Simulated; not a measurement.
**CuRh2O4: which magnetic order is lowest**

A self-consistent run ends on one state, which hangs on the start. Several orders of CuRh2O4 are therefore started and their energies compared.

Calculated with an electronic-structure code; PBE with U = 6 eV on Cu d and U = 2 eV on Rh d; plane-wave spin-polarised DFT, collinear, default PAW files, self-consistent single point.

**What experiment says.**

“Spin order and dynamics in the diamond-lattice Heisenberg antiferromagnets CuRh2O4 and CoRh2O4” (2017, arxiv:1706.05881) reports for CuRh2O4, tetragonally distorted spinel, by neutron scattering, magnetic Rietveld (loose polycrystalline powder, 4 K): moment (ordered moment per Cu in the helix) 0.56 ± 0.06 μB [moment strongly reduced by quantum fluctuations from the expected 1.05 muB; weak magnetic …].

## 1. The structure

It takes space group I4_1/amd (No. 141, tetragonal). Conventional cell: a = 6.176 Å, b = 6.176 Å, c = 7.901 Å, α = 90.00°, β = 90.00°, γ = 90.00°. Nearest to Cu lie 4 O at 1.96 Å. Rh has 6 O at 2.05 Å nearest. Nearest to O lie 1 Cu at 1.96 Å and 3 Rh at 2.05 Å. Farther neighbours and most contacts between anions are not listed.

## 2. Order 1, typed as ferro ++++++

A self-consistent run from these starting moments shows which magnetic state they lead to.

All moments start parallel, the simplest order.

input.yaml

```yaml
crystal:
  lattice:
    - [-3.0878, 3.0878, 3.9503]
    - [3.0878, -3.0878, 3.9503]
    - [3.0878, 3.0878, -3.9503]
  atoms:
    - { symbol: Cu, position: [0.0, 0.0, 0.0], spin: 1.0 }
    - { symbol: Cu, position: [0.75, 0.25, 0.5], spin: 1.0 }
    - { symbol: Rh, position: [0.875, 0.625, 0.25], spin: 1.0 }
    - { symbol: Rh, position: [0.375, 0.625, 0.25], spin: 1.0 }
    - { symbol: Rh, position: [0.375, 0.625, 0.75], spin: 1.0 }
    - { symbol: Rh, position: [0.375, 0.125, 0.75], spin: 1.0 }
    - { symbol: O, position: [0.5856, 0.3663, 0.2193] }
    - { symbol: O, position: [0.1163, 0.397, 0.2807] }
    - { symbol: O, position: [0.147, 0.3663, 0.7807] }
    - { symbol: O, position: [0.1163, 0.8356, 0.7193] }
    - { symbol: O, position: [0.1644, 0.8837, 0.2807] }
    - { symbol: O, position: [0.6337, 0.4144, 0.7807] }
    - { symbol: O, position: [0.603, 0.8837, 0.7193] }
    - { symbol: O, position: [0.6337, 0.853, 0.2193] }
magnetization:
  spin_polarized: true
kpoints:
  mp_grid: { grid: [6, 6, 6] }
hamiltonian:
  xc: pbe
  hubbard:
    sites:
      - { species: Cu, l: d, u_eff: 6.0 }
      - { species: Rh, l: d, u_eff: 2.0 }
scf:
  occupations: { method: fermi_dirac, width: 0.1 }
checkpoint:
  write: ground.run
  compress: false
  write_wavefunctions: false
  write_every: 100000
```

Launch:

```
> dft run input.yaml --threads 4 --pin off --max-ram 15360MiB --backend cpu --events-out ev --progress --plain --runs-dir out
```

Numbers of over 12 decimals in the logs are rounded to 6 here.

The program printed:

```text
Cu: projections on atomic orbitals take those of the free atom [Ne] 3s2 3p6 3d10 4s1, of charge +0.00 (hamiltonian.pseudopotentials.projection_atoms); the dataset's partial waves leave at most 2.0e-6 of an orbital's norm unspanned inside its sphere
Rh: projections on atomic orbitals take those of the free atom [Ar 3d10] 4s2 4p6 4d8 5s1, of charge +0.00 (hamiltonian.pseudopotentials.projection_atoms); the dataset's partial waves leave at most 8.9e-6 of an orbital's norm unspanned inside its sphere
O: projections on atomic orbitals take those of the free atom [He] 2s2 2p4, of charge +0.00 (hamiltonian.pseudopotentials.projection_atoms); the dataset's partial waves leave at most 1.9e-8 of an orbital's norm unspanned inside its sphere
Engine: dft, aarch64-unknown-linux-gnu
Pseudopotentials: kind: paw
Pseudopotential: Cu, paw, valence charge 19, recommended cutoff 420 eV (normal), Cu.paw
Pseudopotential: Rh, paw, valence charge 17, recommended cutoff 420 eV (normal), Rh.paw
Pseudopotential: O, paw, valence charge 6, recommended cutoff 420 eV (normal), O.paw
Functional definition: PBE
  parameter kappa = 0.804
  parameter beta = 0.066725
  exchange = pbe_x(kappa = kappa, mu = beta*pi^2/3)
  correlation = pbe_c(beta = beta)
Crystal: 14 atoms, lattice volume = 150.657 Å³
Basis set: ecut = 420 eV, 2941 PW (Γ)
Bands: 96, of which v1, the nominal top of the filled ones, is band 77 counted from 1 (76 counted from 0)
Symmetry: 16 space group operations
Space group: I41/amd (ITA 141), of the structure as read, at distance tolerance 5.3e-5 Å
Magnetic group: BNS 141.551 (UNI 1211), of the structure as read, at distance tolerance 5.3e-5 Å
k-points: 30 of 216
Non-local potential: Cu, projectors of the file, l = 0: 3, l = 1: 2, l = 2: 3, l = 3: 1
Non-local potential: Rh, projectors of the file, l = 0: 3, l = 1: 2, l = 2: 2, l = 3: 1
Non-local potential: O, projectors of the file, l = 0: 2, l = 1: 2, l = 2: 1
PAW form: soft (Blöchl's): semilocal exchange-correlation on the pseudo side does not see the compensation charge
PAW one-centre angular grid: Cu, 590 points (default); XC on 64 Gauss nodes
PAW one-centre angular grid: Rh, 590 points (default); XC on 64 Gauss nodes
PAW one-centre angular grid: O, 110 points (default); XC on 64 Gauss nodes
Initial density: superposition of atomic densities (chi_scale 0.1, normalization cell, long waves kept (reshape's long-wave potential 0.06 eV rms))
Starting moments: Σ|m| = 6 μB on 6 of 14 sites
Initial wavefunctions: pseudopotential atomic-orbital guess
Functional: x = pbe(κ = 0.804, μ = 0.219515), c = pbe(β = 0.066725)
SCF iter   1: F=—  HF=-43384.512314 eV  |F-HF|=—  |Δ(HF+E_count)|=         —  Δρ=1.18e-1 (↑7.36e-2 ↓1.18e-1)  dr2=2.23e1  dr2_m=5.01e0  M=1.995 μB ∫|m|=2.417 μB  β_m=0.30  ethr=3.10e-3  ⟨swp⟩=5.3  Hψ=19108  notcnv=0  defer=33
preconditioner: auto → Kerker (q_TF=auto, 2.738 Å⁻¹)  [metal: Δε(μ)=0.003 eV  Ē_g=12.195 eV  σ=0.100 eV  W_gap=0.01  n_scr=58 (ndim 8)  ℏωp=31.1 eV  f_vac=0.006  D(μ)=6.94/eV (n_scr^D=62)]
spin=Collinear: Kerker preconditioning applied to the charge; magnetization (m = ρ↑ − ρ↓) channel mixes plain (no charge-response kernel on spin).
SCF iter   2: F=—  HF=-43382.934300 eV  |F-HF|=—  |Δ(HF+E_count)|=    1.58e0  Δρ=6.81e-2 (↑5.52e-2 ↓6.81e-2)  dr2=7.05e0  dr2_m=2.41e0  M=1.983 μB ∫|m|=2.174 μB  β_m=0.30  ethr=3.10e-3  ⟨swp⟩=2.1  Hψ=12108  notcnv=0  defer=228
SCF iter   3: F=—  HF=-43382.649782 eV  |F-HF|=—  |Δ(HF+E_count)|=   2.85e-1  Δρ=3.77e-2 (↑3.77e-2 ↓3.19e-2)  dr2=8.68e-1  dr2_m=1.00e0  M=1.920 μB ∫|m|=1.999 μB  β_m=0.30  ethr=3.10e-3  ⟨swp⟩=2.0  Hψ=7674  notcnv=0  defer=298
SCF iter   4: F=—  HF=-43383.191308 eV  |F-HF|=—  |Δ(HF+E_count)|=   5.42e-1  Δρ=3.02e-2 (↑1.91e-2 ↓3.02e-2)  dr2=1.37e0  dr2_m=6.17e-1  M=1.903 μB ∫|m|=1.959 μB  β_m=0.30  ethr=5.64e-4  ⟨swp⟩=2.0  Hψ=12062  notcnv=0  defer=299
SCF iter   5: F=—  HF=-43383.280574 eV  |F-HF|=—  |Δ(HF+E_count)|=   8.93e-2  Δρ=1.92e-2 (↑1.92e-2 ↓1.87e-2)  dr2=6.05e-1  dr2_m=2.71e-1  M=1.750 μB ∫|m|=1.793 μB  β_m=0.30  ethr=5.64e-4  ⟨swp⟩=2.2  Hψ=7948  notcnv=0  defer=300
SCF iter   6: F=—  HF=-43383.453869 eV  |F-HF|=—  |Δ(HF+E_count)|=   1.73e-1  Δρ=1.29e-2 (↑1.29e-2 ↓1.17e-2)  dr2=1.27e-1  dr2_m=1.53e-1  M=1.749 μB ∫|m|=1.785 μB  β_m=0.30  ethr=3.93e-4  ⟨swp⟩=2.0  Hψ=7140  notcnv=0  defer=305
SCF iter   7: F=—  HF=-43383.577629 eV  |F-HF|=—  |Δ(HF+E_count)|=   1.24e-1  Δρ=1.55e-2 (↑9.47e-3 ↓1.55e-2)  dr2=4.35e-1  dr2_m=1.24e-1  M=1.727 μB ∫|m|=1.762 μB  β_m=0.30  ethr=8.23e-5  ⟨swp⟩=2.0  Hψ=10179  notcnv=0  defer=305
Mixer restart at iter 7: flushing history
spin-set hold released at iteration 7 (site moments contracting): the magnetisation degrees of freedom join the quasi-Newton model from the next iteration; the mixer history was flushed
SCF iter   8: F=—  HF=-43383.630332 eV  |F-HF|=—  |Δ(HF+E_count)|=   5.27e-2  Δρ=7.37e-3 (↑6.76e-3 ↓7.37e-3)  dr2=2.79e-2  dr2_m=6.36e-2  M=1.737 μB ∫|m|=1.770 μB  β_m=0.42  ethr=8.23e-5  ⟨swp⟩=2.0  Hψ=10707  notcnv=0  defer=305
SCF iter   9: F=—  HF=-43383.734651 eV  |F-HF|=—  |Δ(HF+E_count)|=   1.04e-1  Δρ=1.59e-2 (↑4.21e-3 ↓1.59e-2)  dr2=4.01e-1  dr2_m=9.57e-2  M=1.770 μB ∫|m|=1.807 μB  β_m=0.12  ethr=1.81e-5  ⟨swp⟩=2.0  Hψ=11447  notcnv=0  defer=326  recentre
[...]
SCF iter  18: F=—  HF=-43383.823468 eV  |F-HF|=—  |Δ(HF+E_count)|=   1.81e-5  Δρ=4.84e-5 (↑3.08e-5 ↓4.84e-5)  dr2=4.85e-6  dr2_m=1.21e-6  M=1.811 μB ∫|m|=1.877 μB  β_m=0.97  ethr=6.42e-8  ⟨swp⟩=2.0  Hψ=8064  notcnv=0  defer=421
SCF iter  19: F=—  HF=-43383.823472 eV  |F-HF|=—  |Δ(HF+E_count)|=   4.08e-6  Δρ=9.47e-6 (↑8.37e-6 ↓9.47e-6)  dr2=3.57e-7  dr2_m=4.12e-8  M=1.811 μB ∫|m|=1.878 μB  β_m=0.99  ethr=3.15e-9  ⟨swp⟩=2.0  Hψ=9262  notcnv=0  defer=421
SCF iter  20: F=—  HF=-43383.823472 eV  |F-HF|=—  |Δ(HF+E_count)|=   4.55e-7  Δρ=8.49e-6 (↑3.48e-6 ↓8.49e-6)  dr2=2.27e-7  dr2_m=1.44e-8  M=1.811 μB ∫|m|=1.878 μB  β_m=0.99  ethr=2.32e-10  ⟨swp⟩=2.0  Hψ=8980  notcnv=0  defer=421
SCF iter  21: F=-43383.823472 eV  HF=-43383.823472 eV  |F-HF|=1.30e-8  |Δ(HF+E_count)|=   1.49e-8  Δρ=2.51e-6 (↑2.51e-6 ↓1.99e-6)  dr2=2.80e-8  dr2_m=4.24e-10  M=1.811 μB ∫|m|=1.878 μB  ethr=6.49e-11  ⟨swp⟩=1.0  Hψ=14157  notcnv=0
SCF 1 converged in 21 iterations: F = -43383.823472 eV  dr2 = 2.80e-8
  greatest PAW one-centre occupation: 1.000 electrons in one spin orbital (limit 2), on the Cu atom at site 1 (counted from 0), in its partial waves of l = 0
Symmetry: 8 space group operations
k-points: 30 of 216 (time reversal used)
Initial density: read from a saved state, or passed on in memory by an earlier SCF of this step, an earlier step, the calling program or the single point that the run made first
Starting moments: Σ|m| = 6 μB on 6 of 14 sites; this step starts from the density that it was given
Initial wavefunctions: those read from a saved state, or passed on in memory by an earlier step or the calling program
iter 1 solved again at ethr=1.83e-11 eV; its pass at ethr=6.49e-7 eV (dr2=2.81e-8 eV) is discarded
SCF iter   1: F=—  HF=-43383.823472 eV  |F-HF|=—  |Δ(HF+E_count)|=         —  Δρ=2.52e-6 (↑2.52e-6 ↓2.00e-6)  dr2=2.81e-8  dr2_m=4.23e-10  M=1.811 μB ∫|m|=1.878 μB  ethr=1.83e-11  ⟨swp⟩=1.0  Hψ=23444  notcnv=0
preconditioner: auto → Kerker (q_TF=auto, 2.738 Å⁻¹)  [metal: Δε(μ)=0.050 eV  Ē_g=11.939 eV  σ=0.100 eV  W_gap=0.12  n_scr=58 (ndim 8)  ℏωp=31.1 eV  f_vac=0.052  D(μ)=3.18/eV (n_scr^D=14)]
spin=Collinear: Kerker preconditioning applied to the charge; magnetization (m = ρ↑ − ρ↓) channel mixes plain (no charge-response kernel on spin).
SCF iter   2: F=—  HF=-43383.823478 eV  |F-HF|=—  |Δ(HF+E_count)|=   5.82e-6  Δρ=1.62e-4 (↑4.63e-5 ↓1.62e-4)  dr2=5.98e-5  dr2_m=5.57e-6  M=1.810 μB ∫|m|=1.877 μB  ethr=6.49e-7  ⟨swp⟩=1.0  Hψ=15412  notcnv=0
SCF iter   3: F=—  HF=-43383.823472 eV  |F-HF|=—  |Δ(HF+E_count)|=   5.60e-6  Δρ=4.84e-5 (↑4.21e-6 ↓4.84e-5)  dr2=3.90e-6  dr2_m=7.01e-7  M=1.811 μB ∫|m|=1.878 μB  ethr=5.72e-8  ⟨swp⟩=1.0  Hψ=11760  notcnv=0
SCF iter   4: F=—  HF=-43383.823472 eV  |F-HF|=—  |Δ(HF+E_count)|=   2.07e-7  Δρ=4.81e-6 (↑1.24e-6 ↓4.81e-6)  dr2=4.63e-8  dr2_m=5.73e-9  M=1.811 μB ∫|m|=1.878 μB  ethr=6.49e-11  ⟨swp⟩=1.0  Hψ=11760  notcnv=0
SCF iter   5: F=-43383.823472 eV  HF=-43383.823472 eV  |F-HF|=1.46e-11  |Δ(HF+E_count)|=   4.64e-9  Δρ=2.56e-7 (↑1.13e-7 ↓2.56e-7)  dr2=7.04e-11  dr2_m=3.22e-11  M=1.811 μB ∫|m|=1.878 μB  ethr=4.64e-11  ⟨swp⟩=1.0  Hψ=11760  notcnv=0
an SCF along what the orbitals of the run's state read of its open shells (or to have them read: on a GPU, or by another smearing), with 8 of the crystal's symmetry operations given up, reached no lower state that the run goes on to. This is no proof of a minimum
SCF converged after 21 iterations
Magnetization: 1.8111 μB (77.9055 up, 76.0945 down)
Absolute magnetization: 1.8554 μB (∫|ρ↑−ρ↓|, with the PAW one-centre terms)
Spin contamination: 0.0543 ħ² per cell (⟨S²⟩ above its minimum at these occupations)
Per-site moments (μB) at R_I (Å): [(0.435747, 0.809305), (0.435747, 0.809305), (0.077911, 0.846722), (0.077911, 0.846722), (0.077911, 0.846722), (0.077911, 0.846722), (0.062909, 0.809305), (0.062909, 0.809305), (0.062909, 0.809305), (0.062909, 0.809305), (0.062909, 0.809305), (0.062909, 0.809305), (0.062909, 0.809305), (0.062909, 0.809305)]
Free energy (F): -43383.823472 eV
Harris-Foulkes:  -43383.823472 eV  (|F-HF|=1.30e-8)
Internal energy: -43383.699005 eV  (E = F + TS)
E sigma→0 (E₀):  -43383.761239 eV
Entropy (-TS):   -0.124467 eV (-8.890 meV/atom)
Fermi energy:    12.743748 eV
--- Per-component energies (eV) ---
  E_band       = -1681.161372
  E_kinetic    = 4279.413865
  E_local      = -20035.864765  (includes V_loc(G=0)·N_el)
  E_nonlocal   = 2604.295758
  E_hartree    = 7957.882033
  E_xc         = -1645.134236
  E_vxc        = -2083.063100  (∫ρ·V_xc dr)
  E_hubbard    = 6.423927  (on-site DFT+U / exact-exchange correction)
  E_vhub       = -74.297495  (the Hubbard potential's part of the band-sum identity)
  E_paw        = -18946.405063  (= ΣΔE_a)
  E_vpaw       = -2287.416166  (= ΣTr[D̂ρ^β])
  E_aug_tail   = 0.024607  (compensation charges beyond the density's cutoff)
  E_ewald      = -17604.335132
  E_smearing   = -0.124467  (= −TS)
  E_closure    = -0.000000  (closes the sum)
  Σ components = -43383.823472   (vs F -43383.823472, Δ=0.00e0)
Occupation matrices written to <dir>
```

Run time: 2.5 min. Hardware: 4 threads of Arm Neoverse V1, shared host; peak memory 2.9 GiB; 9.7 min of CPU time.

Site moment by atom:

```csv
atom,site moment (μB)
Cu1,0.436
Cu2,0.436
Rh3,0.078
Rh4,0.078
Rh5,0.078
Rh6,0.078
O7,0.063
O8,0.063
O9,0.063
O10,0.063
O11,0.063
O12,0.063
O13,0.063
O14,0.063
```

The run ends ferromagnetic, with moments up to 0.436 μB; some typed moments fell under 0.15 μB.

## 3. Run 2 (antiferro +−++−−)

Now an order with opposed moments, at the same cutoff and smearing.

To compare like with like, the orbital state of the lowest run so far is carried over.

input.yaml

```yaml
crystal:
  lattice:
    - [-3.0878, 3.0878, 3.9503]
    - [3.0878, -3.0878, 3.9503]
    - [3.0878, 3.0878, -3.9503]
  atoms:
    - { symbol: Cu, position: [0.0, 0.0, 0.0], spin: 1.0 }
    - { symbol: Cu, position: [0.75, 0.25, 0.5], spin: -1.0 }
    - { symbol: Rh, position: [0.875, 0.625, 0.25], spin: 1.0 }
    - { symbol: Rh, position: [0.375, 0.625, 0.25], spin: 1.0 }
    - { symbol: Rh, position: [0.375, 0.625, 0.75], spin: -1.0 }
    - { symbol: Rh, position: [0.375, 0.125, 0.75], spin: -1.0 }
    - { symbol: O, position: [0.5856, 0.3663, 0.2193] }
    - { symbol: O, position: [0.1163, 0.397, 0.2807] }
    - { symbol: O, position: [0.147, 0.3663, 0.7807] }
    - { symbol: O, position: [0.1163, 0.8356, 0.7193] }
    - { symbol: O, position: [0.1644, 0.8837, 0.2807] }
    - { symbol: O, position: [0.6337, 0.4144, 0.7807] }
    - { symbol: O, position: [0.603, 0.8837, 0.7193] }
    - { symbol: O, position: [0.6337, 0.853, 0.2193] }
magnetization:
  spin_polarized: true
kpoints:
  mp_grid: { grid: [6, 6, 6] }
hamiltonian:
  xc: pbe
  hubbard:
    occupation_matrices:
      a0_more:
        matrix:
          - [0.9946, 0.0, 0.0, 0.0, 0.0]
          - [0.0, 0.9904, 0.0, 0.0, 0.0]
          - [0.0, 0.0, 0.9904, 0.0, 0.0]
          - [0.0, 0.0, 0.0, 0.9898, 0.0]
          - [0.0, 0.0, 0.0, 0.0, 0.9943]
      a0_less:
        matrix:
          - [0.9938, 0.0, 0.0, 0.0, 0.0]
          - [0.0, 0.9884, 0.0, 0.0, 0.0]
          - [0.0, 0.0, 0.9884, 0.0, 0.0]
          - [0.0, 0.0, 0.0, 0.5719, 0.0]
          - [0.0, 0.0, 0.0, 0.0, 0.994]
      a1_more:
        matrix:
          - [0.9946, 0.0, 0.0, 0.0, 0.0]
          - [0.0, 0.9904, 0.0, 0.0, 0.0]
          - [0.0, 0.0, 0.9904, 0.0, 0.0]
          - [0.0, 0.0, 0.0, 0.9898, 0.0]
          - [0.0, 0.0, 0.0, 0.0, 0.9943]
      a1_less:
        matrix:
          - [0.9938, 0.0, 0.0, 0.0, 0.0]
          - [0.0, 0.9884, 0.0, 0.0, 0.0]
          - [0.0, 0.0, 0.9884, 0.0, 0.0]
          - [0.0, 0.0, 0.0, 0.5719, 0.0]
          - [0.0, 0.0, 0.0, 0.0, 0.994]
      a2_more:
        matrix:
          - [0.4361, 0.0, 0.0674, -0.0185, 0.0]
          - [0.0, 0.9875, 0.0, 0.0, -0.0472]
          - [0.0674, 0.0, 0.9776, 0.0065, 0.0]
          - [-0.0185, 0.0, 0.0065, 0.9869, 0.0]
          - [0.0, -0.0472, 0.0, 0.0, 0.4238]
      a2_less:
        matrix:
          - [0.4345, 0.0, 0.046, -0.0167, 0.0]
          - [0.0, 0.9556, 0.0, 0.0, -0.0598]
          - [0.046, 0.0, 0.9403, 0.0048, 0.0]
          - [-0.0167, 0.0, 0.0048, 0.9734, 0.0]
          - [0.0, -0.0598, 0.0, 0.0, 0.4269]
      a3_more:
        matrix:
          - [0.4361, -0.0674, 0.0, 0.0185, 0.0]
          - [-0.0674, 0.9776, 0.0, 0.0065, 0.0]
          - [0.0, 0.0, 0.9875, 0.0, 0.0472]
          - [0.0185, 0.0065, 0.0, 0.9869, 0.0]
          - [0.0, 0.0, 0.0472, 0.0, 0.4238]
      a3_less:
        matrix:
          - [0.4345, -0.046, 0.0, 0.0167, 0.0]
          - [-0.046, 0.9403, 0.0, 0.0048, 0.0]
          - [0.0, 0.0, 0.9556, 0.0, 0.0598]
          - [0.0167, 0.0048, 0.0, 0.9734, 0.0]
          - [0.0, 0.0, 0.0598, 0.0, 0.4269]
      a4_more:
        matrix:
          - [0.4361, 0.0, -0.0674, -0.0185, 0.0]
          - [0.0, 0.9875, 0.0, 0.0, 0.0472]
          - [-0.0674, 0.0, 0.9776, -0.0065, 0.0]
          - [-0.0185, 0.0, -0.0065, 0.9869, 0.0]
          - [0.0, 0.0472, 0.0, 0.0, 0.4238]
      a4_less:
        matrix:
          - [0.4345, 0.0, -0.046, -0.0167, 0.0]
          - [0.0, 0.9556, 0.0, 0.0, 0.0598]
          - [-0.046, 0.0, 0.9403, -0.0048, 0.0]
          - [-0.0167, 0.0, -0.0048, 0.9734, 0.0]
          - [0.0, 0.0598, 0.0, 0.0, 0.4269]
      a5_more:
        matrix:
          - [0.4361, 0.0674, 0.0, 0.0185, 0.0]
          - [0.0674, 0.9776, 0.0, -0.0065, 0.0]
          - [0.0, 0.0, 0.9875, 0.0, -0.0472]
          - [0.0185, -0.0065, 0.0, 0.9869, 0.0]
          - [0.0, 0.0, -0.0472, 0.0, 0.4238]
      a5_less:
        matrix:
          - [0.4345, 0.046, 0.0, 0.0167, 0.0]
          - [0.046, 0.9403, 0.0, -0.0048, 0.0]
          - [0.0, 0.0, 0.9556, 0.0, -0.0598]
          - [0.0167, -0.0048, 0.0, 0.9734, 0.0]
          - [0.0, 0.0, -0.0598, 0.0, 0.4269]
    sites:
      - { site: 0, l: d, u_eff: 6.0, starting_ns: [{ spin: up, occupation_matrix: a0_more }, { spin: down, occupation_matrix: a0_less }] }
      - { site: 1, l: d, u_eff: 6.0, starting_ns: [{ spin: up, occupation_matrix: a1_less }, { spin: down, occupation_matrix: a1_more }] }
      - { site: 2, l: d, u_eff: 2.0, starting_ns: [{ spin: up, occupation_matrix: a2_more }, { spin: down, occupation_matrix: a2_less }] }
      - { site: 3, l: d, u_eff: 2.0, starting_ns: [{ spin: up, occupation_matrix: a3_more }, { spin: down, occupation_matrix: a3_less }] }
      - { site: 4, l: d, u_eff: 2.0, starting_ns: [{ spin: up, occupation_matrix: a4_less }, { spin: down, occupation_matrix: a4_more }] }
      - { site: 5, l: d, u_eff: 2.0, starting_ns: [{ spin: up, occupation_matrix: a5_less }, { spin: down, occupation_matrix: a5_more }] }
scf:
  occupations: { method: fermi_dirac, width: 0.1 }
  lower_state_search: "off"
checkpoint:
  write: ground.run
  compress: false
  write_wavefunctions: false
  write_every: 100000
```

The program printed:

```text
[...]
Crystal: 14 atoms, lattice volume = 150.657 Å³
Basis set: ecut = 420 eV, 2941 PW (Γ)
Bands: 96, of which v1, the nominal top of the filled ones, is band 77 counted from 1 (76 counted from 0)
Symmetry: 2 space group operations
[...]
k-points: 68 of 216 (time reversal used)
[...]
Starting moments: Σ|m| = 6 μB on 6 of 14 sites
Starting magnetic order: altermagnet, d-wave, planar spin-momentum locking; spin-degenerate planes through Γ normal to [1 -1 0], [1 1 0] of the run's lattice
[...]
SCF iter   1: F=—  HF=-43386.650962 eV  |F-HF|=—  |Δ(HF+E_count)|=         —  Δρ=1.04e-1 (↑1.04e-1 ↓1.04e-1)  dr2=2.64e1  dr2_m=5.35e0  M=-0.000 μB ∫|m|=1.690 μB  β_m=0.30  ethr=3.10e-3  ⟨swp⟩=5.3  Hψ=43182  notcnv=0  defer=290
[...]
SCF iter  23: F=-43383.794339 eV  HF=-43383.794339 eV  |F-HF|=2.38e-8  |Δ(HF+E_count)|=   3.24e-9  Δρ=2.48e-6 (↑2.48e-6 ↓2.35e-6)  dr2=2.96e-8  dr2_m=7.77e-10  M=0.000 μB ∫|m|=1.433 μB  ethr=6.49e-11  ⟨swp⟩=1.0  Hψ=31210  notcnv=0
SCF 1 converged in 23 iterations: F = -43383.794339 eV  dr2 = 2.96e-8
[...]
SCF converged after 23 iterations
Magnetization: 0.0000 μB (77.0000 up, 77.0000 down)
Absolute magnetization: 1.4154 μB (∫|ρ↑−ρ↓|, with the PAW one-centre terms)
[...]
Per-site moments (μB) at R_I (Å): [(0.452706, 0.809305), (-0.452700, 0.809305), (2.0645299743892074e-6, 0.846722), (2.0645299744851525e-6, 0.846722), (-2.3541949303932057e-6, 0.846722), (-2.354194930424252e-6, 0.846722), (-0.043421, 0.809305), (0.043435, 0.809305), (-0.043435, 0.809305), (0.043422, 0.809305), (0.043435, 0.809305), (-0.043435, 0.809305), (0.043422, 0.809305), (-0.043421, 0.809305)]
Free energy (F): -43383.794339 eV
[...]
Internal energy: -43383.659437 eV  (E = F + TS)
E sigma→0 (E₀):  -43383.726888 eV
Entropy (-TS):   -0.134903 eV (-9.636 meV/atom)
Fermi energy:    12.775105 eV
[...]
--- Specified on-site occupations, and those of the state reported ---
  electrons in the specified blocks: 49.1624 specified, 49.1343 found
  site 3 (l=d) ↓: largest change of an orbital's occupation 0.0266; electrons 3.7307 specified, 3.7725 found; spectral distance 0.0297
[...]
site 5 (l=d) ↑: largest change of an orbital's occupation 0.0266; electrons 3.7307 specified, 3.7725 found; spectral distance 0.0296
[...]
and 4 further, of a largest change up to 0.0212
Occupation matrices written to <dir>
```

Run time: 2 min. Hardware: 4 threads; peak memory 1.8 GiB; 8.1 min of CPU time.

Site moment by atom:

```csv
atom,site moment (μB)
Cu1,0.453
Cu2,-0.453
Rh3,0.000
Rh4,0.000
Rh5,0.000
Rh6,0.000
O7,-0.043
O8,0.043
O9,-0.043
O10,0.043
O11,0.043
O12,-0.043
O13,0.043
O14,-0.043
```

The run ends antiferromagnetic, with moments up to 0.453 μB; some typed moments fell under 0.15 μB, 2.08 meV an atom above the first run in free energy.

(Continued in part 2 of 3.)

[Logs and program files are shortened in this print: banners, set-up blocks, solver, clock and traceback lines can be left out without a mark of their own.]

[Logs are printed without paths, hosts, clocks, repeated set-up lines and the standing remarks that a program may print on its own settings, such as how far it seeks lower states.]

[Hosts, paths, dates, database ids (printed as entryN), source tags and the programs' standing remarks are cut or masked in the printed files.]

[Where a cell is said to come from a database of computed structures, the database is the Materials Project.]
